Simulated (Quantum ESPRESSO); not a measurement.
# SiC (Moissanite): zone-centre phonons

Aim: the zone-centre modes of SiC (Moissanite).

Method: DFT LDA, scalar-relativistic, plane waves, PseudoDojo norm-conserving pseudopotentials, in Quantum ESPRESSO 7.5.

### 1. Starting point

The structure is hexagonal, space group P6_3mc (No. 186). Conventional cell: a = 3.076 Å, b = 3.076 Å, c = 5.048 Å, α = 90.00°, β = 90.00°, γ = 120.00°. Nearest to Si lie 4 C at 1.87 to 1.94 Å. Nearest to C lie 4 Si at 1.87 to 1.94 Å. Farther neighbours are not listed.

As a file:

```cif
data_structure
_symmetry_space_group_name_H-M 'P 1'
_symmetry_Int_Tables_number 1
_cell_length_a 3.0760
_cell_length_b 3.0760
_cell_length_c 5.0480
_cell_angle_alpha 90.000
_cell_angle_beta 90.000
_cell_angle_gamma 120.000
_cell_volume 41.36
loop_
_atom_site_label
_atom_site_type_symbol
_atom_site_fract_x
_atom_site_fract_y
_atom_site_fract_z
_atom_site_occupancy
Si1 Si 0.33333 0.66667 0.00000 1
Si2 Si 0.66667 0.33333 0.50000 1
C3 C 0.33333 0.66667 0.38500 1
C4 C 0.66667 0.33333 0.88500 1
```

### 2. A first look

A cheap run with smearing and empty bands tells whether the crystal has a gap, which decides between fixed occupations and smearing later on.

probe.in

```
&control
   calculation = 'scf'
   prefix = 'x'
   outdir = './tmp'
   pseudo_dir = './pseudo'
   tprnfor = .true.
   tstress = .true.
   verbosity = 'high'
/
&system
   ibrav = 0
   nat = 4
   ntyp = 2
   ecutwfc = 82.0
   occupations = 'smearing'
   smearing = 'gaussian'
   degauss = 0.01
/
&electrons
   conv_thr = 1.0d-07
   mixing_beta = 0.7
   electron_maxstep = 100
/
ATOMIC_SPECIES
 Si     28.0850  Si.upf
 C      12.0110  C.upf
CELL_PARAMETERS angstrom
     3.076000000    0.000000000    0.000000000
    -1.538000000    2.663894142    0.000000000
     0.000000000    0.000000000    5.048000000
ATOMIC_POSITIONS crystal
 Si     0.333333333   0.666666667   0.000000000
 Si     0.666666667   0.333333333   0.500000000
 C      0.333333333   0.666666667   0.385000000
 C      0.666666667   0.333333333   0.885000000
K_POINTS automatic
 6 6 4 0 0 0
```

Run with:

```
$ OMP_NUM_THREADS=1 mpirun -n 4 pw.x -nk 4 -in probe.in > probe.out
```

Output:

```text
[banners, grids, parts of the stress and lines that vanish by symmetry left out]
Program PWSCF v.7.5
     Message from routine setup:
     using ibrav=0 with symmetry is DISCOURAGED, use correct ibrav instead
[...]
kinetic-energy cutoff     =      82.0000  Ry
     charge density cutoff     =     328.0000  Ry
     scf convergence threshold =      1.0E-07
[...]
Exchange-correlation= SLA  PW   NOGX NOGC
                           (   1   4   0   0   0   0   0)
[...]
12 Sym. Ops. (no inversion) found ( 6 have fractional translation)
[...]
(     0          1          0      )
                  (     0          0          1      )
[...]
(  0.0000000  1.0000000  0.0000000 )
                  (  0.0000000  0.0000000  1.0000000 )
[...]
(     0         -1          0      )       (  0.0000000 )
[...]
(     0          0          1      )
[...]
( -0.8660254 -0.5000000  0.0000000 )
                  (  0.0000000  0.0000000  1.0000000 )
[...]
number of k points=    21  Gaussian smearing, width (Ry)=  0.0100
[...]
End of self-consistent calculation
[...]
the Fermi energy is    11.0566 ev
!    total energy              =     -41.26262168 Ry
[...]
convergence has been achieved in   9 iterations
[...]
atom    1 type  1   force =    -0.00000000   -0.00000000    0.02810998
     atom    2 type  1   force =     0.00000000    0.00000000    0.02810998
     atom    3 type  2   force =     0.00000000    0.00000000   -0.02810998
     atom    4 type  2   force =     0.00000000    0.00000000   -0.02810998
[...]
Total force =     0.056220     Total SCF correction =     0.000009
[...]
total   stress  (Ry/bohr**3)                   (kbar)     P=      -44.99
[...]
XML data file, charge density, pseudopotentials, collected wavefunctions

   JOB DONE.
```

Run time: 4.7 s. Hardware: 4 MPI ranks of Intel Xeon Platinum 8488C (Sapphire Rapids), shared host.

This step gave:

- volume per atom: 10.34 Å³
- pressure: -4.499 GPa
- gap on the k-mesh: 2.223 eV

A gap of 2.2 eV opens on this mesh, so the crystal is taken as an insulator; the start stands at -4.5 GPa.

### 3. Relaxation

The relaxation runs at a cutoff a fifth above that of the response, since stress converges more slowly with the basis than frequencies do. Forces and stress are brought to rest with tight thresholds.

relax.in

```
&control
   calculation = 'vc-relax'
   prefix = 'x'
   outdir = './tmp'
   pseudo_dir = './pseudo'
   tprnfor = .true.
   tstress = .true.
   forc_conv_thr = 2.0d-05
   etot_conv_thr = 1.0d-07
   nstep = 40
/
&system
   ibrav = 0
   nat = 4
   ntyp = 2
   ecutwfc = 98
   occupations = 'fixed'
   nbnd = 10
/
&electrons
   conv_thr = 1.0d-11
   mixing_beta = 0.7
   electron_maxstep = 100
/
&ions
/
&cell
   press_conv_thr = 0.2
/
ATOMIC_SPECIES
 Si     28.0850  Si.upf
 C      12.0110  C.upf
CELL_PARAMETERS angstrom
     3.076000000    0.000000000    0.000000000
    -1.538000000    2.663894142    0.000000000
     0.000000000    0.000000000    5.048000000
ATOMIC_POSITIONS crystal
 Si     0.333333333   0.666666667   0.000000000
 Si     0.666666667   0.333333333   0.500000000
 C      0.333333333   0.666666667   0.385000000
 C      0.666666667   0.333333333   0.885000000
K_POINTS automatic
 9 9 6 0 0 0
```

Run with:

```
$ OMP_NUM_THREADS=1 mpirun -n 4 pw.x -nk 4 -in relax.in > relax.out
```

Output:

```text
[banners, grids, parts of the stress and lines that vanish by symmetry left out]
[banner, memory and clock lines left out]
Program PWSCF v.7.5

[...]
kinetic-energy cutoff     =      98.0000  Ry
     charge density cutoff     =     392.0000  Ry
     scf convergence threshold =      1.0E-11
[...]
energy convergence thresh.=      1.0E-07
     force convergence thresh. =      2.0E-05
     press convergence thresh. =      2.0E-01
     Exchange-correlation= SLA  PW   NOGX NOGC
                           (   1   4   0   0   0   0   0)
[...]
12 Sym. Ops. (no inversion) found ( 6 have fractional translation)
[...]
number of k points=    48
[...]
End of self-consistent calculation
[...]
highest occupied, lowest unoccupied level (ev):     9.5508   11.7761
!    total energy              =     -41.26341888 Ry
[...]
convergence has been achieved in  17 iterations
[...]
atom    1 type  1   force =    -0.00000000   -0.00000000    0.02839345
     atom    2 type  1   force =     0.00000000    0.00000000    0.02839345
     atom    3 type  2   force =     0.00000000    0.00000000   -0.02839345
     atom    4 type  2   force =     0.00000000    0.00000000   -0.02839345
     Total force =     0.056787     Total SCF correction =     0.000000
[...]
total   stress  (Ry/bohr**3)                   (kbar)     P=      -44.39
[...]
number of bfgs steps    =   0
[...]
CELL_PARAMETERS (angstrom)
[...]
ATOMIC_POSITIONS (crystal)
Si               0.3333333330        0.6666666670        0.0029764589
Si               0.6666666670        0.3333333330        0.5029764589
C                0.3333333330        0.6666666670        0.3820235411
C                0.6666666670        0.3333333330        0.8820235411
[...]
New effective cutoffs (rho, wfc):  400.17  100.41
[...]
c_bands:  1 eigenvalues not converged
[...]
End of self-consistent calculation
[...]
highest occupied, lowest unoccupied level (ev):     9.7006   11.9187
!    total energy              =     -41.26658660 Ry
[...]
convergence has been achieved in   8 iterations
[...]
atom    1 type  1   force =     0.00000000    0.00000000    0.00855096
     atom    2 type  1   force =     0.00000000    0.00000000    0.00855096
     atom    3 type  2   force =     0.00000000   -0.00000000   -0.00855096
     atom    4 type  2   force =     0.00000000    0.00000000   -0.00855096
     Total force =     0.017102     Total SCF correction =     0.000001
[...]
total   stress  (Ry/bohr**3)                   (kbar)     P=        2.83
[...]
number of bfgs steps    =   1
[...]
CELL_PARAMETERS (angstrom)
[...]
ATOMIC_POSITIONS (crystal)
[...]
New effective cutoffs (rho, wfc):  398.55   99.93
[...]
End of self-consistent calculation
[...]
highest occupied, lowest unoccupied level (ev):     9.6782   11.8572
!    total energy              =     -41.26690068 Ry
[...]
convergence has been achieved in   6 iterations
[...]
atom    1 type  1   force =     0.00000000    0.00000000    0.00143661
     atom    2 type  1   force =     0.00000000   -0.00000000    0.00143661
     atom    3 type  2   force =    -0.00000000   -0.00000000   -0.00143661
     atom    4 type  2   force =    -0.00000000   -0.00000000   -0.00143661
     Total force =     0.002873     Total SCF correction =     0.000002
[...]
total   stress  (Ry/bohr**3)                   (kbar)     P=        2.90
[...]
number of bfgs steps    =   2
[...]
CELL_PARAMETERS (angstrom)
[...]
ATOMIC_POSITIONS (crystal)
[...]
New effective cutoffs (rho, wfc):  397.60   99.43
[...]
End of self-consistent calculation
[...]
highest occupied, lowest unoccupied level (ev):     9.6788   11.8172
!    total energy              =     -41.26694915 Ry
[...]
convergence has been achieved in   6 iterations
[...]
atom    1 type  1   force =    -0.00000000    0.00000000   -0.00004546
     atom    2 type  1   force =    -0.00000000   -0.00000000   -0.00004546
     atom    3 type  2   force =    -0.00000000   -0.00000000    0.00004546
     atom    4 type  2   force =     0.00000000    0.00000000    0.00004546
     Total force =     0.000091     Total SCF correction =     0.000000
[...]
total   stress  (Ry/bohr**3)                   (kbar)     P=        0.35
[...]
number of bfgs steps    =   3
[...]
CELL_PARAMETERS (angstrom)
[...]
ATOMIC_POSITIONS (crystal)
[...]
New effective cutoffs (rho, wfc):  397.54   99.41
[...]
End of self-consistent calculation
[...]
highest occupied, lowest unoccupied level (ev):     9.6762   11.8161
!    total energy              =     -41.26694924 Ry
[...]
convergence has been achieved in   7 iterations
[...]
atom    1 type  1   force =    -0.00000000   -0.00000000   -0.00000818
     atom    2 type  1   force =    -0.00000000   -0.00000000   -0.00000818
     atom    3 type  2   force =     0.00000000    0.00000000    0.00000818
     atom    4 type  2   force =     0.00000000    0.00000000    0.00000818
     Total force =     0.000016     Total SCF correction =     0.000000
[...]
total   stress  (Ry/bohr**3)                   (kbar)     P=       -0.04
[...]
bfgs converged in   5 scf cycles and   4 bfgs steps
[...]
End of BFGS Geometry Optimization
     Final enthalpy           =     -41.2669492379 Ry
     File ./tmp/x.bfgs deleted, as requested
[...]
CELL_PARAMETERS (angstrom)
[...]
ATOMIC_POSITIONS (crystal)
[...]
C                0.3333333330        0.6666666670        0.3804034175
C                0.6666666670        0.3333333330        0.8804034175
[...]
Final scf calculation at the relaxed structure.
[...]
kinetic-energy cutoff     =      98.0000  Ry
     charge density cutoff     =     392.0000  Ry
     scf convergence threshold =      2.3E-13
[...]
press convergence thresh. =      2.0E-01
     Exchange-correlation= SLA  PW   NOGX NOGC
                           (   1   4   0   0   0   0   0)
[...]
12 Sym. Ops. (no inversion) found ( 6 have fractional translation)
[...]
number of k points=    48
[...]
c_bands:  1 eigenvalues not converged
     c_bands:  2 eigenvalues not converged
     c_bands:  1 eigenvalues not converged
     c_bands:  1 eigenvalues not converged
     c_bands:  1 eigenvalues not converged
[...]
End of self-consistent calculation
[...]
highest occupied, lowest unoccupied level (ev):     9.6762   11.8161
!    total energy              =     -41.26694843 Ry
[...]
convergence has been achieved in  16 iterations
[...]
atom    1 type  1   force =    -0.00000000   -0.00000000   -0.00000816
     atom    2 type  1   force =     0.00000000   -0.00000000   -0.00000816
     atom    3 type  2   force =     0.00000000   -0.00000000    0.00000816
     atom    4 type  2   force =     0.00000000   -0.00000000    0.00000816
     Total force =     0.000016     Total SCF correction =     0.000000
[...]
total   stress  (Ry/bohr**3)                   (kbar)     P=       -0.03
[...]
XML data file, charge density, pseudopotentials, collected wavefunctions
```

Elapsed: 47 s, on 4 MPI ranks.

Step by step:

```
step  energy less that of the first step (eV)  largest force (eV/Å)  pressure (GPa)  volume (Å³)
   1                                   0.0000                0.7300           -4.44        41.36
   2                                  -0.0431                0.2199            0.28        40.43
   3                                  -0.0474                0.0369            0.29        40.43
   4                                  -0.0480                0.0012            0.03        40.48
   5                                  -0.0480                0.0002            0.00        40.49
   6                                  -0.0480                0.0002            0.00        40.49
```

```
conventional cell, symmetrised  before  after  change
                         a (Å)   3.076  3.054  -0.7 %
                         b (Å)   3.076  3.054  -0.7 %
                         c (Å)   5.048  5.012  -0.7 %
              volume (Å³/atom)   10.34  10.12  -2.1 %
```

The atoms that moved most (Å, as changes of fractional coordinates times the final cell):

```
atom     dx     dy      dz  length
  C4  0.000  0.000  -0.023   0.023
 Si1  0.000  0.000   0.023   0.023
 Si2  0.000  0.000   0.023   0.023
  C3  0.000  0.000  -0.023   0.023
```

The last row of the table of steps is pw.x's closing run on a basis chosen anew for the final cell, so its energy can jump.

Read from the output:

```
volume per atom   : 10.12 Å³
pressure          : -0.002333 GPa
gap on the k-mesh : 2.140 eV
```

The volume changes by -2.1 % from the cell with which this run began.

### 4. Self-consistent run for the response

The response is built on this ground state, so it is converged far tighter than an energy would need. With a gap, occupations are fixed, which also allows the response to an electric field.

scf.in

```
&control
   calculation = 'scf'
   prefix = 'x'
   outdir = './tmp'
   pseudo_dir = './pseudo'
   tprnfor = .true.
   tstress = .true.
/
&system
   ibrav = 0
   nat = 4
   ntyp = 2
   ecutwfc = 82.0
   occupations = 'fixed'
   nbnd = 10
/
&electrons
   conv_thr = 1.0d-12
   mixing_beta = 0.7
   electron_maxstep = 100
/
ATOMIC_SPECIES
 Si     28.0850  Si.upf
 C      12.0110  C.upf
CELL_PARAMETERS angstrom
     3.054049941    0.000000000    0.000000000
    -1.527024971    2.644884833    0.000000000
     0.000000000    0.000000000    5.012241882
ATOMIC_POSITIONS crystal
 Si     0.333333333   0.666666667   0.004596582
 Si     0.666666667   0.333333333   0.504596582
 C      0.333333333   0.666666667   0.380403418
 C      0.666666667   0.333333333   0.880403418
K_POINTS automatic
 9 9 6 0 0 0
```

Run with:

```
$ OMP_NUM_THREADS=1 mpirun -n 4 pw.x -nk 4 -in scf.in > scf.out
```

Output:

```text
[banners, grids, parts of the stress and lines that vanish by symmetry left out]
[banner, memory and clock lines left out]
Program PWSCF v.7.5

[...]
kinetic-energy cutoff     =      82.0000  Ry
     charge density cutoff     =     328.0000  Ry
     scf convergence threshold =      1.0E-12
[...]
Exchange-correlation= SLA  PW   NOGX NOGC
                           (   1   4   0   0   0   0   0)
[...]
12 Sym. Ops. (no inversion) found ( 6 have fractional translation)
[...]
number of k points=    48
[...]
c_bands:  1 eigenvalues not converged
[...]
End of self-consistent calculation
[...]
highest occupied, lowest unoccupied level (ev):     9.6763   11.8161
!    total energy              =     -41.26685844 Ry
[...]
convergence has been achieved in  18 iterations
[...]
atom    1 type  1   force =    -0.00000000   -0.00000000   -0.00000750
     atom    2 type  1   force =     0.00000000    0.00000000   -0.00000750
     atom    3 type  2   force =     0.00000000    0.00000000    0.00000750
     atom    4 type  2   force =     0.00000000   -0.00000000    0.00000750
     Total force =     0.000015     Total SCF correction =     0.000000
[...]
total   stress  (Ry/bohr**3)                   (kbar)     P=       -0.77
[...]
XML data file, charge density, pseudopotentials, collected wavefunctions
```

Run time: 12 s. Hardware: 4 MPI ranks; 48 s of CPU time.

This step gave:

```
pressure : -0.077 GPa
```

The cell stands at -0.077 GPa, close enough for phonons.

(Part 1 of 3 ends here.)

[Host names and launcher messages were left out of these logs when they were recorded.]

[Logs are printed without paths, hosts, clocks, repeated set-up lines and the standing remarks that a program may print on its own settings, such as how far it seeks lower states.]

[Hosts, paths, dates, database ids (printed as entryN), source tags and the programs' standing remarks are cut or masked in the printed files.]
